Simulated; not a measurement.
**How well the gap of TePb (Fm-3m) can be computed**

The study climbs from cheap functionals to G0W0 on TePb (Fm-3m) and then asks what each convergence step is worth.

Calculated with an electronic-structure code; density functionals, hybrids, G0W0, plane waves, PAW.

**Experimental background.**

- Gap 0.19 eV: direct gap at L; earlier experiment (Expt. column of Table 1); 4 K; bulk crystal (literature value) (quoted in “Electronic band structure of epitaxial PbTe (111) thin films observed by angle-resolved photoemission spectroscopy”, 2017, arxiv:1704.07516).

- Gap 0.32 eV: direct gap at L; earlier experiment (Expt. column of Table 1); 300 K; bulk crystal (literature value) (quoted in “Electronic band structure of epitaxial PbTe (111) thin films observed by angle-resolved photoemission spectroscopy”, 2017, arxiv:1704.07516).

- Gap 0.37 eV: thermally activated gap from Seebeck maximum; Seebeck coefficient maximum; bulk crystal (Bridgman-grown p-type crystal, maximum near 450-500 K) (“Site-Specific Contributions to the Band Inversion in a Topological Crystalline Insulator”, 2015, arxiv:1506.06328).

Most raw output is cut from this account.

In doubt: masses and optical values from hybrid runs of this build are listed as unsure (step 12), which bears on the screening that GW takes from such a start.

## 1. Starting point

It takes space group Fm-3m (No. 225, cubic). The conventional cell has a = 6.462 Å, b = 6.462 Å, c = 6.462 Å, α = 90.00°, β = 90.00°, γ = 90.00°. Nearest to Te lie 6 Pb at 3.23 Å. Nearest to Pb lie 6 Te at 3.23 Å. Farther neighbours and most contacts between anions are not listed.

The cell and positions come from the Crystallography Open Database and are kept as given unless a step says otherwise. Spin-orbit coupling is left out unless a step names it. The default PAW set here is soft_2. Its files were made with PBE.

## 2. PBE bands

The cheap functional maps the bands first; the places of the edges decide which points the dearer methods must see.

This step: DFT, PBE, plane waves, PAW.

input.yaml

```yaml
crystal:
  lattice:
    - [0.0, 3.231, 3.231]
    - [3.231, 0.0, 3.231]
    - [3.231, 3.231, 0.0]
  atoms:
    - { symbol: Te, position: [0.5, 0.5, 0.5] }
    - { symbol: Pb, position: [0.0, 0.0, 0.0] }
kpoints:
  mp_grid: { grid: [6, 6, 6] }
  band_path:
    path:
      - [[0.0, 0.0, 0.0], [0.5, 0.0, 0.5], [0.625, 0.25, 0.625]]
      - [[0.375, 0.375, 0.75], [0.0, 0.0, 0.0], [0.5, 0.5, 0.5], [0.5, 0.25, 0.75], [0.5, 0.0, 0.5]]
    npoints: 10
hamiltonian:
  xc: pbe
scf:
  occupations: { method: fermi_dirac, width: 0.02 }
  n_extra_bands: 4
output:
  eigenvalues: true
  write_density: true
  write_potential: true
  elf: true
  volumetric_format: npy
```

Launch:

```
> dft run input.yaml --threads 3 --pin off --max-ram 92160MiB --backend cuda --events-out ev --progress --plain --runs-dir out --devices 1 --max-vram 13GiB  # rebuilt from the run's record
```

Elapsed: 3.5 s, on 1 × NVIDIA H100 80GB HBM3 (shared by 6 runs) with 3 threads of AMD EPYC 7R13 (Zen 3), shared host; peak memory 0.94 GiB; 3 s of CPU time.

This step gave:

```yaml
filled_bands: 15
gap: 0.7302 eV
valence_top_at: L
conduction_bottom_at: L
least_direct_gap: 0.7302 eV
```

The gap is direct, at (0.500, 0.500, 0.500).

The electronic bands at the labelled points (eV, zero at the top of the highest nominally filled band):

```tsv
point	band 12	band 13	band 14	band 15	band 16	band 17	band 18	band 19
Γ	-5.59	-1.35	-1.35	-1.35	4.07	4.07	4.07	5.81
halfway	-6.84	-2.16	-2.16	-1.41	2.59	4.06	4.50	4.50
X	-7.29	-4.50	-2.81	-2.81	3.29	5.47	5.47	6.70
halfway	-7.51	-4.41	-2.68	-2.60	3.60	4.91	5.05	6.48
U	-7.96	-4.12	-2.31	-2.08	3.57	3.78	5.13	5.94
jump to K	-7.96	-4.12	-2.31	-2.08	3.57	3.78	5.13	5.94
halfway	-7.31	-2.47	-0.77	-0.14	1.33	1.64	4.23	6.12
Γ	-5.59	-1.35	-1.35	-1.35	4.07	4.07	4.07	5.81
halfway	-7.01	-1.19	-1.19	-0.66	2.12	2.45	2.45	5.96
L	-8.58	-0.90	-0.90	0.00	0.73	1.27	1.27	8.38
halfway	-8.32	-2.78	-2.57	-0.47	1.33	3.56	4.02	6.84
W	-7.98	-3.79	-3.79	-0.36	1.67	5.22	5.22	6.85
halfway	-7.65	-4.31	-3.14	-1.86	3.67	3.91	5.78	6.28
X	-7.29	-4.50	-2.81	-2.81	3.29	5.47	5.47	6.70
```

ELF in the ac plane of the conventional cell at fractional y = 0.000, with atoms of Te and Pb within 0.2 Å of it. It is the smooth field of the valence electrons, not physical close to the nuclei.

Ten even steps from '_' (0.01) to '@' (0.63), each cell a mean:
```
__::**====@@%%++..__::##@@**==++==..
==++**====%%@@##++==**%%@@++--++**==
++++==::::**@@@@%%%%@@@@%%--::--++++
====--....--**%%@@@@%%##==....::--==
****==::....::====++==--......--++**
@@@@@@**::..::====++==--::..==%%@@@@
##%%@@@@==--==****++**++----##@@%%##
::==%%@@**==++++::::==**====%%@@**::
__::##@@**==++==____::++++++@@%%==__
__::##@@**==++==..__::**====@@%%++..
==**%%@@++--++**====++**====%%@@##++
%%@@@@%%--::--++++++++==::::**@@@@%%
@@%%##==....::--======--....--**%%@@
++==--......--++******==::....::====
++==--::..==%%@@@@@@@@@@**::..::====
++**++----##@@%%####%%@@@@==--==****
::==**====%%@@**::::==%%@@**==++++::
__::++++++@@%%==____::##@@**==++==__
```
Columns run along a (6.5 Å), rows up along c (6.5 Å), edges of the conventional cell, whose origin can differ from the input's. Atoms in or near the plane, at fractional coordinates: Te at (0.50, 0.00), Te at (0.00, 0.50), Pb at (0.00, 0.00), Pb at (0.50, 0.50).

Electrostatic potential energy in the ac plane of the conventional cell at fractional y = 0.000, with atoms of Te and Pb within 0.2 Å of it. With pseudopotentials it is smooth inside the atoms' cores, unlike the true potential.

Ten even steps from '0' (-32 eV) to '9' (37 eV), each cell a mean:
```
101455359973555301
003565435533565410
235566543345666543
555666655556666655
556666665556666665
455666554455666655
334565531024566533
853555300002555437
983455201200455359
973555301101455359
533565410003565435
345666543235566543
556666655555666655
556666665556666665
455666655455666554
024566533334565531
002555437853555300
200455359983455201
```
Columns run along a (6.5 Å; values clipped at the 3rd and 97th percentile), rows up along c (6.5 Å), edges of the conventional cell, whose origin can differ from the input's. Atoms in or near the plane, at fractional coordinates: Te at (0.50, 0.00), Te at (0.00, 0.50), Pb at (0.00, 0.00), Pb at (0.50, 0.50).

## 3. LDA

A second semilocal functional shows how much of the gap hangs on that choice alone.

This step: DFT, LDA, plane waves, PAW.

input.yaml, the sections that differ from step 2:

```yaml
kpoints:
  mp_grid: { grid: [6, 6, 6] }
  band_path:
    path:
      - [0.0, 0.0, 0.0]
      - [0.5, 0.0, 0.5]
      - [0.625, 0.25, 0.625]
      - [0.375, 0.375, 0.75]
      - [0.5, 0.5, 0.5]
      - [0.5, 0.25, 0.75]
    npoints: 1
hamiltonian:
  xc: lda
scf:
  occupations: { method: fixed }
  n_extra_bands: 4
# crystal, output: as in step 2
```

It took 3.8 s on 1 × NVIDIA H100 80GB HBM3 (shared by 6 runs) with 3 threads; peak memory 0.91 GiB.

This step gave:

| Quantity | Value |
| --- | --- |
| gap | 0.6505 eV |
| valence top at | L |
| conduction bottom at | L |
| least direct gap | 0.6505 eV |

The gap stands −0.08 eV against PBE.

## 4. PBE+SOC

The many-body steps leave out spin-orbit coupling, so its effect is taken from a two-component run, with twice the bands.

This step: DFT, PBE with spin-orbit coupling, plane waves, PAW.

input.yaml, the sections that differ from step 3:

```yaml
hamiltonian:
  xc: pbe
scf:
  occupations: { method: fermi_dirac, width: 0.02 }
  n_extra_bands: 8
magnetization:
  noncollinear: true
  spin_orbit: true
output:
  eigenvalues: true
# crystal, kpoints: as in step 3
```

Run time: 4.1 s. Hardware: 1 × NVIDIA H100 80GB HBM3 (shared by 6 runs) with 3 threads; peak memory 1.1 GiB; 6.5 s of CPU time.

This step gave:

```
gap                  : 0.09278 eV
valence top at       : L
conduction bottom at : L
least direct gap     : 0.09278 eV
```

The gap by band count is 0.09 eV. The coupling has all but closed it or inverted the bands, so the difference from PBE may be no measure of the shift.

## 5. HSE06

The screened hybrid is the usual rung above semilocal functionals: a quarter of exact exchange, cut off beyond a few ångström.

This step: DFT, HSE06, plane waves, PAW.

input.yaml, the sections that differ from step 4:

```yaml
kpoints:
  mp_grid: { grid: [4, 4, 4] }
  band_path:
    path:
      - [0.0, 0.0, 0.0]
      - [0.5, 0.0, 0.5]
      - [0.625, 0.25, 0.625]
      - [0.375, 0.375, 0.75]
      - [0.5, 0.5, 0.5]
      - [0.5, 0.25, 0.75]
    npoints: 1
hamiltonian:
  xc: hse06
scf:
  occupations: { method: fixed }
  n_extra_bands: 4
# crystal, output: as in step 4
# magnetization: removed
```

It took 7.6 s on 1 × NVIDIA H100 80GB HBM3 (shared by 6 runs) with 3 threads; peak memory 1.1 GiB; 13 s of CPU time.

Numbers from this step:

```yaml
gap: 1.118 eV
valence_top_at: L
conduction_bottom_at: L
least_direct_gap: 1.118 eV
```

The gap stands +0.39 eV against PBE.

## 6. PBE0

PBE0 keeps its quarter of exact exchange at all distances, which suits crystals with ε∞ near 4 best.

This step: DFT, PBE0, plane waves, PAW.

input.yaml: that of step 5 with these lines changed.

```diff
@@ -20,3 +20,3 @@
 hamiltonian:
-  xc: hse06
+  xc: pbe0
 scf:
@@ -26 +26,5 @@
   eigenvalues: true
+  write_density: true
+  write_potential: true
+  elf: true
+  volumetric_format: npy
```

Run time: 11 s. Hardware: 1 × NVIDIA H100 80GB HBM3 (shared by 6 runs) with 3 threads; peak memory 1.1 GiB; 12 s of CPU time.

Numbers from this step:

- gap: 1.702 eV
- valence top at: L
- conduction bottom at: L
- least direct gap: 1.702 eV

The gap stands +0.97 eV against PBE.

## 7. DDH-PBE0

Here the share of exact exchange is set once to one over ε∞ of the semilocal ground state, the screening that GW applies at long range.

This step: DFT, dielectric-dependent PBE0 (fraction 1/eps_inf of PBE), plane waves, PAW.

input.yaml, the sections that differ from step 6:

```yaml
crystal:
  lattice:
    - [0.0, 3.231, 3.231]
    - [3.231, 0.0, 3.231]
    - [3.231, 3.231, 0.0]
  atoms:
    - { symbol: Te, position: [0.5, 0.5, 0.5] }
    - { symbol: Pb, position: [0.0, 0.0, 0.0] }
  host: atoms
hamiltonian:
  xc:
    exchange: pbe
    correlation: pbe
    exx: { coeff: inverse_dielectric }
output:
  eigenvalues: true
# kpoints, scf: as in step 6
```

Wall time 30 s (1 × NVIDIA H100 80GB HBM3 (shared by 6 runs) with 3 threads); peak memory 1.7 GiB; 51 s of CPU time.

Numbers from this step:

```
gap                     : 0.8586 eV
valence top at          : L
conduction bottom at    : L
least direct gap        : 0.8586 eV
exact-exchange fraction : 0.03495
```

The gap stands +0.13 eV against PBE; the share of exchange is 0.035, one over an ε∞ of 28.6.

## 8. Dielectric tensor

The response to a uniform field gives ε∞, a yardstick for the screening that GW builds on its mesh.

This step: dielectric response by perturbation theory, PBE, plane waves, PAW.

input.yaml

```yaml
crystal:
  lattice:
    - [0.0, 3.231, 3.231]
    - [3.231, 0.0, 3.231]
    - [3.231, 3.231, 0.0]
  atoms:
    - { symbol: Te, position: [0.5, 0.5, 0.5] }
    - { symbol: Pb, position: [0.0, 0.0, 0.0] }
kpoints:
  mp_grid: { grid: [6, 6, 6] }
hamiltonian:
  xc: pbe
scf:
  occupations: { method: fixed }
dielectric: {}
```

Run time: 34 s. Hardware: 1 × NVIDIA H100 80GB HBM3 (shared by 6 runs) with 3 threads; peak memory 1.7 GiB; 46 s of CPU time.

Numbers from this step:

- stated error of ε∞: 0.15

One over ε∞ averages 0.04, well under the quarter of exact exchange in PBE0, which by this rule of thumb may open the gap too far.

High-frequency dielectric tensor:

```
28.52  0.00  0.00
 0.00 28.52  0.00
 0.00  0.00 28.52
```

## 9. G0W0, 4×4×4 mesh, 71 empty bands, screening to 60 eV

Now the one-shot GW correction: screening in the RPA, then the self-energy of the levels asked for.

This step: G0W0 on PBE, plane waves, PAW.

input.yaml, the sections that differ from step 8:

```yaml
kpoints:
  mp_grid: { grid: [4, 4, 4] }
gw:
  n_empty_bands: 71
  ecut_chi: 60
  qp_bands: [v2, c2]
  qp_kpoints: band_edges
  screening: { model: contour_deformation }
# crystal, hamiltonian, scf: as in step 8
# dielectric: removed
```

The job ended after 4.9 s (1 × NVIDIA H100 80GB HBM3 (shared by 6 runs) with 3 threads; peak memory 1.1 GiB).

Numbers from this step:

| Item | Value |
| --- | --- |
| bands summed | 86 |
| RPA ε∞ on this mesh (eigenvalues) | 39.09, 39.09, 39.09 |
| plane waves in the screening matrix | 65 |
| G0W0 gap on the mesh | 0.8272 eV |
| k of the valence top | 0, 0, -0.5 |
| k of the conduction bottom | 0, 0, -0.5 |
| starting gap on the mesh | 0.7297 eV |
| least direct G0W0 gap on the computed points | 0.8272 eV |

The gap on the mesh goes from 0.73 eV to 0.83 eV, a correction of +0.10 eV. Between the two edge states, bare exchange in place of the xc potential would open the gap by 4.15 eV, and correlation takes back 4.06 eV.

## 10. G0W0, 4×4×4 mesh, 201 empty bands, screening to 120 eV

Another rung: the empty bands reach about as high as the screening cutoff, so the two stay in balance.

input.yaml: that of step 9 with these lines changed.

```diff
@@ -15,4 +15,4 @@
 gw:
-  n_empty_bands: 71
-  ecut_chi: 60
+  n_empty_bands: 201
+  ecut_chi: 120
   qp_bands: [v2, c2]
```

It took 7 s on 1 × NVIDIA H100 80GB HBM3 (shared by 6 runs) with 3 threads; peak memory 1.1 GiB.

This step gave:

* bands summed: 216
* RPA ε∞ on this mesh (eigenvalues): 39.10, 39.10, 39.10
* plane waves in the screening matrix: 181
* G0W0 gap on the mesh: 0.9349 eV
* k of the valence top: 0, 0, -0.5
* k of the conduction bottom: 0, 0, -0.5
* starting gap on the mesh: 0.7297 eV
* least direct G0W0 gap on the computed points: 0.9349 eV

Against the run with 4×4×4 mesh, 71 empty bands, screening to 60 eV, the gap moves by +0.11 eV.

## 11. G0W0, 4×4×4 mesh, 433 empty bands, screening to 200 eV

input.yaml: that of step 10 with these lines changed.

```diff
@@ -15,4 +15,4 @@
 gw:
-  n_empty_bands: 201
-  ecut_chi: 120
+  n_empty_bands: 433
+  ecut_chi: 200.0
   qp_bands: [v2, c2]
```

Wall time 7 s (1 × NVIDIA H100 80GB HBM3 (shared by 6 runs) with 3 threads); peak memory 1.4 GiB.

Numbers from this step:

- bands summed: 448
- RPA ε∞ on this mesh (eigenvalues): 39.06, 39.06, 39.06
- plane waves in the screening matrix: 411
- q-points in the mesh: 64
- G0W0 gap on the mesh: 1.019 eV
- k of the valence top: 0, 0, -0.5
- k of the conduction bottom: 0, 0, -0.5
- starting gap on the mesh: 0.7297 eV
- Z at the valence top: 0.7572
- Z at the conduction bottom: 0.7723
- least direct G0W0 gap on the computed points: 1.019 eV

Against the run with 4×4×4 mesh, 201 empty bands, screening to 120 eV, the gap moves by +0.08 eV.

Limits: finite bands, cutoff and mesh; model gap, bands may invert with spin-orbit coupling; mesh may overstate the screening; no spin-orbit coupling; coarse k mesh. v1 is the top filled band, c1 the lowest empty one. Levels before and after the correction, in eV, zero at the valence-band top of each column:

```tsv
	conduction bottom	valence top
Kohn-Sham	0.73	0.00
G0W0	1.02	0.00
```

```tsv
	level	occupation	energy (eV)
Kohn-Sham	(0 0 -0.5) v2	2	-0.895
Kohn-Sham	(0 0 -0.5) v1	2	0.000
Kohn-Sham	(0 0 -0.5) c1	0	0.730
Kohn-Sham	(0 0 -0.5) c2	0	1.269
G0W0	(0 0 -0.5) v2	2	-0.926
G0W0	(0 0 -0.5) v1	2	0.000
G0W0	(0 0 -0.5) c1	0	1.019
G0W0	(0 0 -0.5) c2	0	1.581
```

The parts of the quasiparticle energy at the two band edges (eV; QP = start + Σx + Σc − Vxc):

```tsv
run	edge	start	Σx	Σc	Vxc	Z	QP
86 bands	valence top	8.70	-15.41	0.90	-14.53	0.76	8.72
86 bands	conduction bottom	9.43	-8.04	-3.15	-11.32	0.77	9.55
216 bands	valence top	8.70	-15.41	0.54	-14.53	0.76	8.36
216 bands	conduction bottom	9.43	-8.04	-3.41	-11.32	0.77	9.29
448 bands	valence top	8.70	-15.41	0.36	-14.53	0.76	8.18
448 bands	conduction bottom	9.43	-8.04	-3.50	-11.32	0.77	9.20
```

## 12. G0W0@HSE06, 4×4×4 mesh, 201 empty bands, screening to 120 eV

One-shot GW remembers its start. Another functional's orbitals and levels show by how much. Bands and cutoff differ from the step before, so it is read against an earlier run that matches them.

This step: G0W0 on HSE06, plane waves, PAW.

input.yaml: that of step 11 with these lines changed.

```diff
@@ -11,3 +11,3 @@
 hamiltonian:
-  xc: pbe
+  xc: hse06
 scf:
@@ -15,4 +15,4 @@
 gw:
-  n_empty_bands: 433
-  ecut_chi: 200.0
+  n_empty_bands: 201
+  ecut_chi: 120
   qp_bands: [v2, c2]
```

The job ended after 17 s (1 × NVIDIA H100 80GB HBM3 (shared by 6 runs) with 3 threads; peak memory 1.3 GiB; 22 s of CPU time).

This step gave:

- bands summed: 216
- RPA ε∞ on this mesh (eigenvalues): 24.69, 24.69, 24.69
- plane waves in the screening matrix: 181
- G0W0 gap on the mesh: 1.092 eV
- k of the valence top: 0, 0, -0.5
- k of the conduction bottom: 0, 0, -0.5
- starting gap on the mesh: 1.118 eV
- least direct G0W0 gap on the computed points: 1.092 eV

Against the run with 4×4×4 mesh, 201 empty bands, screening to 120 eV on PBE, the gap moves by +0.16 eV, while the start moved by +0.39 eV.

[end of part 1 of 2]

[Paths, hosts, dates, memory and timing lines, banners, echoed tables and standing remarks are left out of the program output.]

[Logs are printed without paths, hosts, clocks, repeated set-up lines and the standing remarks that a program may print on its own settings, such as how far it seeks lower states.]

[Runs of the session that timed out or met a known fault of the program may be left out.]

[Cells called generated may have been cut or substituted from an entry of the Crystallography Open Database or the Materials Project.]

[Hosts, paths, dates, database ids (printed as entryN), source tags and the programs' standing remarks are cut or masked in the printed files.]
